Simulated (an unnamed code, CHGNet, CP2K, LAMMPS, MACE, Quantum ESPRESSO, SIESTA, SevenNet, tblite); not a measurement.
**SIESTA runs on Mg2+ TFSI- in gamma-butyrolactone at 370 K (110 atoms)**

Aim: run Mg2+ TFSI- in gamma-butyrolactone at 370 K (110 atoms) in SIESTA and see how near its forces come to a plane-wave reference.

Method: the method is named at each step, in SIESTA 5.4.2.

**1. The starting structure**

The cell holds 110 atoms: 4 N, 8 S, 24 O, 24 C, 24 F, 24 H and 2 Mg. Its edges and angles: a = 11.534 Å, b = 11.534 Å, c = 11.534 Å, α = 90.0°, β = 90.0°, γ = 90.0°. 4 gamma-butyrolactone, 2 Mg2+, 4 TFSI- placed at random, at 1.64 g/cm³; overlaps pushed apart, then 10 ps at 550 K with divalent ions of Li, Roberts, Chakravorty and Merz (J. Chem. Theory Comput. 9, 2733 (2013)); MMFF94 bonds, angles, torsions, charges and radii (Halgren, J. Comput. Chem. 17, 490 (1996)) in harmonic and 12-6 forms; charges of ions scaled by 0.8. Snapshot after 30 ps at 370 K and fixed volume.

The yardstick, on the same geometry:

| Item | Value |
| --- | --- |
| method | Kohn-Sham DFT, PBE, SSSP efficiency 1.3.0 pseudopotentials, plane waves (Quantum ESPRESSO 7.5); sssp-pbe-1.3.0-efficiency, cutoffs 60/480 Ry, Γ point |
| r.m.s. force component | 1.199 eV/Å |
| longest force | 5.943 eV/Å |
| pressure | 3.483 GPa |
| gap (highest filled to lowest empty level) | 3.681 eV |
| time | 2.9 min on 4 MPI ranks of Arm Neoverse V2, shared host |
| CPU time | 12 min |

**2. PBE, DZP, shift 0.01 Ry, mesh 500 Ry**

Method: Kohn-Sham DFT, PBE, PseudoDojo 0.4.1 norm-conserving pseudopotentials (converted to PSML), numerical atomic orbitals (DZP), diagonalisation.

The .psml files are PseudoDojo norm-conserving potentials that we converted to this format, checked against plane waves on the same files for H, C, O, Si, Ge and Ca alone.

input.fdf

```
SystemLabel cell
NumberOfAtoms 110
NumberOfSpecies 7
%block ChemicalSpeciesLabel
  1 7 N
  2 16 S
  3 8 O
  4 6 C
  5 9 F
  6 1 H
  7 12 Mg
%endblock ChemicalSpeciesLabel
LatticeConstant 1.0 Ang
%block LatticeVectors
  11.53383 0.00000 0.00000
  0.00000 11.53383 0.00000
  0.00000 0.00000 11.53383
%endblock LatticeVectors
PAO.BasisSize DZP
PAO.EnergyShift 0.01 Ry
XC.Functional GGA
XC.Authors PBE
MeshCutoff 500 Ry
%block kgrid_Monkhorst_Pack
  1 0 0 0.0
  0 1 0 0.0
  0 0 1 0.0
%endblock kgrid_Monkhorst_Pack
SolutionMethod diagon
OccupationFunction FD
ElectronicTemperature 580 K
SCF.Mixer.Method Pulay
SCF.Mixer.Weight 0.15
SCF.Mixer.History 8
SCF.Mix Hamiltonian
MaxSCFIterations 300
SCF.DM.Tolerance 1e-04
SCF.H.Tolerance 1.0e-3 eV
WriteForces T
Write.HirshfeldPop T
Write.VoronoiPop T
Write.DM F
Write.H F
XML.Write F
AtomicCoordinatesFormat Fractional
%block AtomicCoordinatesAndAtomicSpecies
  0.32052 0.00396 0.69988 1
  0.19182 0.05137 0.69700 2
  0.11005 0.00051 0.61849 3
  0.14337 0.07327 0.81219 3
  0.22230 0.20135 0.64295 4
  0.31152 0.25087 0.70530 5
  0.25566 0.20625 0.52764 5
  0.13139 0.27676 0.65219 5
  0.38242 0.02243 0.57980 2
  0.31436 0.01647 0.47443 3
  0.47528 0.11265 0.57506 3
  0.45514 0.87457 0.58705 4
  0.55696 0.87823 0.64536 5
  0.37781 0.80316 0.64052 5
  0.47619 0.84275 0.47631 5
  0.05284 0.56982 0.45117 1
  0.94101 0.63084 0.40770 2
  0.93669 0.74887 0.43985 3
  0.91758 0.62202 0.28445 3
  0.83878 0.53887 0.47143 4
  0.73264 0.58853 0.48705 5
  0.82307 0.43851 0.41181 5
  0.87630 0.50182 0.57839 5
  0.14961 0.65514 0.46948 2
  0.21999 0.67721 0.36752 3
  0.12542 0.75816 0.54476 3
  0.23050 0.56676 0.55122 4
  0.19360 0.56960 0.66262 5
  0.24063 0.45324 0.51796 5
  0.34352 0.60408 0.54384 5
  0.68008 0.95544 0.41882 1
  0.78812 0.03944 0.41545 2
  0.88723 0.99531 0.47630 3
  0.81590 0.10065 0.31056 3
  0.74489 0.16501 0.50820 4
  0.71292 0.13564 0.61592 5
  0.83739 0.24126 0.51278 5
  0.65378 0.22298 0.45424 5
  0.67810 0.87847 0.30482 2
  0.79194 0.84942 0.25533 3
  0.59793 0.78172 0.30814 3
  0.61433 0.97794 0.20464 4
  0.58680 0.08156 0.26037 5
  0.68739 0.00105 0.11496 5
  0.51140 0.93879 0.15604 5
  0.73068 0.77779 0.77576 1
  0.85926 0.82750 0.77439 2
  0.93304 0.77554 0.85954 3
  0.92036 0.84353 0.66543 3
  0.84728 0.98069 0.82119 4
  0.90368 0.05236 0.74354 5
  0.73202 0.01801 0.83207 5
  0.89742 0.99380 0.92785 5
  0.67436 0.76120 0.89654 2
  0.75732 0.74491 0.99101 3
  0.57167 0.83148 0.91489 3
[... 50 atom lines left out ...]
  0.32912 0.86972 0.00207 6
  0.26444 0.81931 0.87110 6
  0.84325 0.70737 0.13112 7
  0.01203 0.89066 0.51212 7
%endblock AtomicCoordinatesAndAtomicSpecies
```

Run with:

```sh
$ OMP_NUM_THREADS=1 mpirun -np 2 siesta < input.fdf > output.txt
```

The log of the run:

```text
Version         : 5.4.2
reinit: System Name:
reinit: System Label: cell
initatom: Reading input for the pseudopotentials and atomic orbitals ----------
Species number:   1 Atomic number:    7 Label: N
Species number:   2 Atomic number:   16 Label: S
Species number:   3 Atomic number:    8 Label: O
Species number:   4 Atomic number:    6 Label: C
Species number:   5 Atomic number:    9 Label: F
Species number:   6 Atomic number:    1 Label: H
Species number:   7 Atomic number:   12 Label: Mg
Ground state valence configuration (from tables):   2s02  2p03  3d00  4f00
Ground state valence configuration (from tables):   3s02  3p04  3d00  4f00
Ground state valence configuration (from tables):   2s02  2p04  3d00  4f00
Ground state valence configuration (from tables):   2s02  2p02  3d00  4f00
Ground state valence configuration (from tables):   2s02  2p05  3d00  4f00
Ground state valence configuration (from tables):   1s01  2p00  3d00  4f00
Ground state valence configuration (from tables):   3s02  3p00  3d00  4f00
---- Processing specs for species: N
GGA--PBE XC_GGA_X_PBE--XC_GGA_C_PBE pb
---- Processing specs for species: S
GGA--PBE XC_GGA_X_PBE--XC_GGA_C_PBE pb
---- Processing specs for species: O
GGA--PBE XC_GGA_X_PBE--XC_GGA_C_PBE pb
---- Processing specs for species: C
GGA--PBE XC_GGA_X_PBE--XC_GGA_C_PBE pb
---- Processing specs for species: F
GGA--PBE XC_GGA_X_PBE--XC_GGA_C_PBE pb
---- Processing specs for species: H
GGA--PBE XC_GGA_X_PBE--XC_GGA_C_PBE pb
---- Processing specs for species: Mg
GGA--PBE XC_GGA_X_PBE--XC_GGA_C_PBE pb
Semicore shell(s) with  8 electrons included in the valence for Mg
Semicore shell(s): 2s 2p
Fallback to non-perturbative polarization scheme for Mg
Please see the manual if this is not desired in principle
N pseudopotential only contains V_ls up to l=1 -- lmxkb reset.
S pseudopotential only contains V_ls up to l=2 -- lmxkb reset.
O pseudopotential only contains V_ls up to l=2 -- lmxkb reset.
[... lines left out ...]
Total number of electrons:   520.000000
[... lines left out ...]
Initializing Density Matrix...
Attempting to read DM from file... Failed...
DM filled with atomic data:
InitMesh: MESH = 160 x 160 x 160 = 4096000
InitMesh: Mesh cutoff (required, used) =   500.000   531.857 Ry
stepf: Fermi-Dirac step function
        iscf     Eharris(eV)        E_KS(eV)     FreeEng(eV)     dDmax    Ef(eV) dHmax(eV)
   scf:    1   -37611.993657   -37852.039475   -37852.039475  1.918080 -4.353770  9.020324
   scf:    2   -37927.044518   -37893.350273   -37893.350273  0.059346 -4.692428  5.437294
   scf:    3   -37917.821262   -37913.624604   -37913.624604  0.080909 -4.002971  3.941721
[...]
scf:   13   -37914.748725   -37914.748725   -37914.748725  0.000026 -4.053836  0.001218
   scf:   14   -37914.748725   -37914.748725   -37914.748725  0.000022 -4.053482  0.000337
SCF Convergence by DM+H criterion
max |DM_out - DM_in|         :     0.0000223902
max |H_out - H_in|      (eV) :     0.0003371175
SCF cycle converged after 14 iterations
Using DM_out to compute the final energy and forces
siesta: E_KS(eV) =           -37914.7487
siesta: E_KS - E_eggbox =    -37914.7487
siesta: Atomic forces (eV/Ang):
     1   -1.664405    0.417256    1.633625
     2    0.540595    2.464195    2.590006
     3   -1.508875   -1.283049   -2.218973
[...]
109   -0.108322    0.981206    1.393770
   110    0.730896   -0.141974    1.071897
----------------------------------------
   Tot    0.020589   -0.023592   -0.005094
----------------------------------------
   Max    5.046878
   Res    1.274898    sqrt( Sum f_i^2 / 3N )
----------------------------------------
   Max    5.046878    constrained
Stress tensor Voigt[x,y,z,yz,xz,xy] (kbar):      -42.63      -28.46      -40.13        4.58       -7.00        1.64
(Free)E + p*V (eV/cell)   -37879.2432
Target enthalpy (eV/cell)   -37914.7487
siesta: Program's energy decomposition (eV):
siesta: Ebs     =     -8498.038212
siesta: Eions   =     59594.921722
siesta: Ena     =     10948.017384
siesta: Ekin    =     24488.570424
siesta: Enl     =     -4352.539456
siesta: DEna    =        24.649129
siesta: DUscf   =        36.800083
siesta: Ex      =     -8834.486233
siesta: Ec      =      -630.838332
siesta: Exc     =     -9465.324566
siesta: Eharris =    -37914.748725
siesta: Etot    =    -37914.748725
siesta: FreeEng =    -37914.748725
siesta: Final energy (eV):
siesta:  Band Struct. =   -8498.038212
siesta:       Kinetic =   24488.570424
siesta:       Hartree =   26874.384666
siesta:         Exch. =   -8834.486233
siesta:         Corr. =    -630.838332
siesta:   Exch.-corr. =   -9465.324566
siesta:  Ion-electron =  -76167.704805
siesta:       Ion-ion =   -3644.674444
siesta:         Total =  -37914.748725
siesta:         Fermi =      -4.053482
siesta: Stress tensor (static) (eV/Ang**3):
siesta:    -0.026609    0.001024   -0.004371
siesta:     0.001024   -0.017765    0.002856
siesta:    -0.004371    0.002856   -0.025048
siesta: Cell volume =       1534.336575 Ang**3
siesta: Pressure (static):
siesta:                Solid            Molecule  Units
siesta:           0.00025203          0.00028977  Ry/Bohr**3
siesta:           0.02314067          0.02660570  eV/Ang**3
siesta:          37.07543305         42.62703874  kBar
    Orbital volume contribution        =          28.539792 eV
    (Free)E + p_basis*V_orbitals       =      -37886.208932 eV
    (Free)Eharris+ p_basis*V_orbitals  =      -37886.208932 eV
Hirshfeld Atomic Populations:
Atom #   charge [q] valence [e]  Species
     1    -0.230607    5.230607  N
     2     0.380673    5.619327  S
     3    -0.193116    6.193116  O
     4    -0.266665    6.266665  O
     5     0.174823    3.825177  C
     6    -0.077651    7.077651  F
     7    -0.063371    7.063371  F
     8    -0.072501    7.072501  F
     9     0.331845    5.668155  S
    10    -0.275575    6.275575  O
[...]
12     0.175502    3.824498  C
[...]
16    -0.219601    5.219601  N
    17     0.419906    5.580094  S
[...]
20     0.201165    3.798835  C
[...]
31    -0.218159    5.218159  N
[...]
67     0.035375    0.964625  H
    68     0.041580    0.958420  H
    69     0.024762    0.975238  H
[...]
109     0.406057    9.593943  Mg
   110     0.383245    9.616755  Mg
--------------------
 Total     0.000016
Voronoi Atomic Populations:
Atom #   charge [q] valence [e]  Species
[...]
31    -0.277180    5.277180  N
[...]
46    -0.289682    5.289682  N
    47     0.517374    5.482626  S
[...]
54     0.508384    5.491616  S
[...]
59    -0.037997    7.037997  F
    60    -0.088471    7.088471  F
[...]
97    -0.189676    6.189676  O
[...]
100    -0.008255    4.008255  C
   101     0.066187    3.933813  C
   102    -0.035975    6.035975  O
[...]
107     0.024610    0.975390  H
   108     0.018944    0.981056  H
   109     0.466700    9.533300  Mg
   110     0.445705    9.554295  Mg
--------------------
 Total     0.000016
```

Hardware: 2 MPI ranks of Arm Neoverse V2, shared host.

Banners, paths, timers and routine set-up lines are dropped from the logs unmarked, and long logs keep their key lines alone; longer cuts are marked.

Numbers from this run, and their distance from the reference:

- r.m.s. force component: 1.275 eV/Å
- r.m.s. difference of force components: 341.9 meV/Å
- longest difference of force vectors: 1131 meV/Å
- force difference over r.m.s. force: 28.51 %
- slope of forces against the reference's: 1.025
- correlation of force components: 0.9637
- gap (highest filled to lowest empty level): 3.082 eV
- gap difference: -0.5987 eV
- pressure: 3.708 GPa
- pressure difference: 0.2242 GPa

This run lies far from the reference in forces at the same functional. Basis and potentials both differ; the latter hold 520 valence electrons against the reference's 504.

Length of the force difference by element (eV/Å):

```
element  atoms  mean  most
      C     24  0.33  0.76
      F     24  0.24  0.36
      H     24  0.72  0.99
     Mg      2  0.35  0.43
      N      4  0.74  0.81
      O     24  0.78   1.1
      S      8  0.59  0.75
```

Levels nearest the highest filled one (eV from it): -1.61, -1.60, -1.51, -1.42, -1.28, -1.25, -1.12, -1.07, -1.03, -0.87, -0.49, 0.00, 3.08, 3.44, 3.54, 3.64, 4.14, 4.54, 4.71, 4.94, 5.06, 5.22, 5.24, 5.31.

A closer look about Mg110, one of the 2 Mg atoms: 11 atoms, nearest first, numbered in the order of the input, with positions taken from that point.

```
 atom      x      y      z  distance (Å)  bonds  Hirshfeld charge (e)     Fx     Fy  Fz (eV/Å)
Mg110   0.00   0.00   0.00          0.00      6                  0.38   0.73  -0.14       1.07
  O33  -1.44   1.21  -0.41          1.92      2                 -0.20   1.46  -0.90       1.68
  O85   0.88   0.62  -1.66          1.98      2                 -0.16   0.61   1.50      -0.72
  O18  -0.87  -1.64  -0.83          2.03      2                 -0.18  -1.60   3.39       1.67
  O26   1.31  -1.53   0.38          2.05      2                 -0.21   0.53  -0.74      -0.01
   O3   1.13   1.27   1.23          2.09      2                 -0.19  -1.51  -1.28      -2.22
  O49  -1.06  -0.54   1.77          2.13      2                 -0.20  -0.80  -0.44      -1.92
  C86   1.36   1.59  -2.28          3.10      3                  0.21  -0.14  -0.15       1.52
  S24   1.59  -2.72  -0.49          3.18      4                  0.38   2.59   5.05      -1.81
  S32  -2.58   1.72  -1.11          3.30      4                  0.39  -0.67   2.81       0.44
  S17  -0.82  -3.00  -1.20          3.33      4                  0.42   0.41  -1.09      -3.10
```

Forces lie 29 % from the reference's.

**3. PBE, SZP, shift 0.01 Ry, mesh 500 Ry**

Method: Kohn-Sham DFT, PBE, PseudoDojo 0.4.1 norm-conserving pseudopotentials (converted to PSML), numerical atomic orbitals (SZP), diagonalisation.

Edit input.fdf of step 2 so:

```diff
@@ -18,3 +18,3 @@
 %endblock LatticeVectors
-PAO.BasisSize DZP
+PAO.BasisSize SZP
 PAO.EnergyShift 0.01 Ry
```

The log of the run:

```text
Version         : 5.4.2
reinit: System Name:
reinit: System Label: cell
initatom: Reading input for the pseudopotentials and atomic orbitals ----------
Species number:   1 Atomic number:    7 Label: N
Species number:   2 Atomic number:   16 Label: S
Species number:   3 Atomic number:    8 Label: O
Species number:   4 Atomic number:    6 Label: C
Species number:   5 Atomic number:    9 Label: F
Species number:   6 Atomic number:    1 Label: H
Species number:   7 Atomic number:   12 Label: Mg
Ground state valence configuration (from tables):   2s02  2p03  3d00  4f00
[... lines left out ...]
SCF Convergence by DM+H criterion
[... lines left out ...]
SCF cycle converged after 13 iterations
[... lines left out ...]
   Max    7.171504
[... lines left out ...]
   Max    7.171504    constrained
Stress tensor Voigt[x,y,z,yz,xz,xy] (kbar):     -126.25      -97.76     -126.96        5.53       -6.41       -2.73
[... lines left out ...]
siesta: FreeEng =    -37834.164550
[... lines left out ...]
siesta:         Fermi =      -4.252960
[... lines left out ...]
siesta:         116.99139837        126.50222859  kBar
[... lines left out ...]
     7    -0.081923    7.081923  F
     8    -0.085013    7.085013  F
     9     0.313279    5.686721  S
    10    -0.268592    6.268592  O
[...]
12     0.197370    3.802630  C
[...]
16    -0.233574    5.233574  N
    17     0.407561    5.592439  S
[...]
20     0.230384    3.769616  C
[...]
31    -0.224007    5.224007  N
[...]
67     0.049183    0.950817  H
    68     0.054330    0.945670  H
    69     0.038806    0.961194  H
[...]
109     0.429541    9.570459  Mg
   110     0.405950    9.594050  Mg
--------------------
 Total     0.000022
Voronoi Atomic Populations:
Atom #   charge [q] valence [e]  Species
[...]
31    -0.328988    5.328988  N
[...]
46    -0.351161    5.351161  N
    47     0.622065    5.377935  S
[...]
54     0.612007    5.387993  S
[...]
59    -0.079921    7.079921  F
    60    -0.111058    7.111058  F
[...]
97    -0.200338    6.200338  O
[...]
100     0.024832    3.975168  C
   101     0.106048    3.893952  C
   102    -0.067115    6.067115  O
[...]
107     0.014094    0.985906  H
   108     0.009584    0.990416  H
   109     0.484237    9.515763  Mg
   110     0.462705    9.537295  Mg
--------------------
 Total     0.000023
```

Hardware: 2 MPI ranks.

Numbers from this run, and their distance from the reference:

* r.m.s. force component: 1.693 eV/Å
* r.m.s. difference of force components: 1282 meV/Å
* longest difference of force vectors: 3707 meV/Å
* force difference over r.m.s. force: 107 %
* slope of forces against the reference's: 0.9252
* correlation of force components: 0.6552
* gap (highest filled to lowest empty level): 2.034 eV
* gap difference: -1.647 eV
* pressure: 11.7 GPa
* pressure difference: 8.216 GPa

This is a coarse setting, run to see what it loses.

Against the first run (29 %), the force difference from the reference is 107 %, with 868 basis functions against 1230: the smaller basis costs accuracy.

**4. PBE, DZP, shift 0.02 Ry, mesh 500 Ry**

Method: Kohn-Sham DFT, PBE, PseudoDojo 0.4.1 norm-conserving pseudopotentials (converted to PSML), numerical atomic orbitals (DZP), diagonalisation.

Edit input.fdf of step 3 so:

```diff
@@ -18,4 +18,4 @@
 %endblock LatticeVectors
-PAO.BasisSize SZP
-PAO.EnergyShift 0.01 Ry
+PAO.BasisSize DZP
+PAO.EnergyShift 0.02 Ry
 XC.Functional GGA
```

The log of the run:

```text
Version         : 5.4.2
reinit: System Name:
reinit: System Label: cell
initatom: Reading input for the pseudopotentials and atomic orbitals ----------
Species number:   1 Atomic number:    7 Label: N
Species number:   2 Atomic number:   16 Label: S
Species number:   3 Atomic number:    8 Label: O
Species number:   4 Atomic number:    6 Label: C
Species number:   5 Atomic number:    9 Label: F
Species number:   6 Atomic number:    1 Label: H
Species number:   7 Atomic number:   12 Label: Mg
Ground state valence configuration (from tables):   2s02  2p03  3d00  4f00
[... lines left out ...]
SCF Convergence by DM+H criterion
[... lines left out ...]
SCF cycle converged after 13 iterations
[... lines left out ...]
   Max    5.434850
[... lines left out ...]
   Max    5.434850    constrained
Stress tensor Voigt[x,y,z,yz,xz,xy] (kbar):      -11.25       -0.49      -10.33        4.60       -6.86        1.14
[... lines left out ...]
siesta: FreeEng =    -37883.920324
[... lines left out ...]
siesta:         Fermi =      -3.046173
[... lines left out ...]
siesta:           7.35681320          7.59897716  kBar
[... lines left out ...]
     7    -0.061340    7.061340  F
     8    -0.068884    7.068884  F
     9     0.313638    5.686362  S
    10    -0.278334    6.278334  O
[...]
12     0.153288    3.846712  C
[...]
16    -0.212875    5.212875  N
    17     0.405428    5.594572  S
[...]
20     0.181001    3.818999  C
[...]
31    -0.210857    5.210857  N
[...]
67     0.024905    0.975095  H
    68     0.032588    0.967412  H
    69     0.017152    0.982848  H
[...]
109     0.366189    9.633811  Mg
   110     0.344777    9.655223  Mg
--------------------
 Total    -0.000003
Voronoi Atomic Populations:
Atom #   charge [q] valence [e]  Species
[...]
31    -0.270644    5.270644  N
[...]
46    -0.287935    5.287935  N
    47     0.528333    5.471667  S
[...]
54     0.517842    5.482158  S
[...]
59    -0.037257    7.037257  F
    60    -0.086862    7.086862  F
[...]
97    -0.173968    6.173968  O
[...]
100     0.033641    3.966359  C
   101     0.099406    3.900594  C
   102    -0.025501    6.025501  O
[...]
107     0.010048    0.989952  H
   108     0.000501    0.999499  H
   109     0.451965    9.548035  Mg
   110     0.429243    9.570757  Mg
--------------------
 Total    -0.000003
```

Against the reference:

| Item | Value |
| --- | --- |
| r.m.s. force component | 1.321 eV/Å |
| r.m.s. difference of force components | 328.7 meV/Å |
| longest difference of force vectors | 1218 meV/Å |
| force difference over r.m.s. force | 27.42 % |
| slope of forces against the reference's | 1.069 |
| correlation of force components | 0.9706 |
| gap (highest filled to lowest empty level) | 2.693 eV |
| gap difference | -0.9879 eV |
| pressure | 0.7357 GPa |
| pressure difference | -2.748 GPa |

This run lies far from the reference in forces at the same functional. Basis and potentials both differ; the latter hold 520 valence electrons against the reference's 504.

Against the first run (29 %), the force difference from the reference is 27 %: tighter orbitals come nearer here, likely by a cancellation of errors.

(Continued in part 2 of 2.)

[Also dropped from logs without a mark: logging warnings of Python, and SIESTA's first energy breakdown and zero terms.]

[Logs are printed without paths, hosts, clocks, repeated set-up lines and the standing remarks that a program may print on its own settings, such as how far it seeks lower states.]

[Hosts, paths, dates, database ids (printed as entryN), source tags and the programs' standing remarks are cut or masked in the printed files.]

[The MMFF94 radii named for the starting cell were scaled by 0.96; in molecules described by MMFF94, hydrogen bound to N, O or S took a small fixed 12-6 site in their place.]
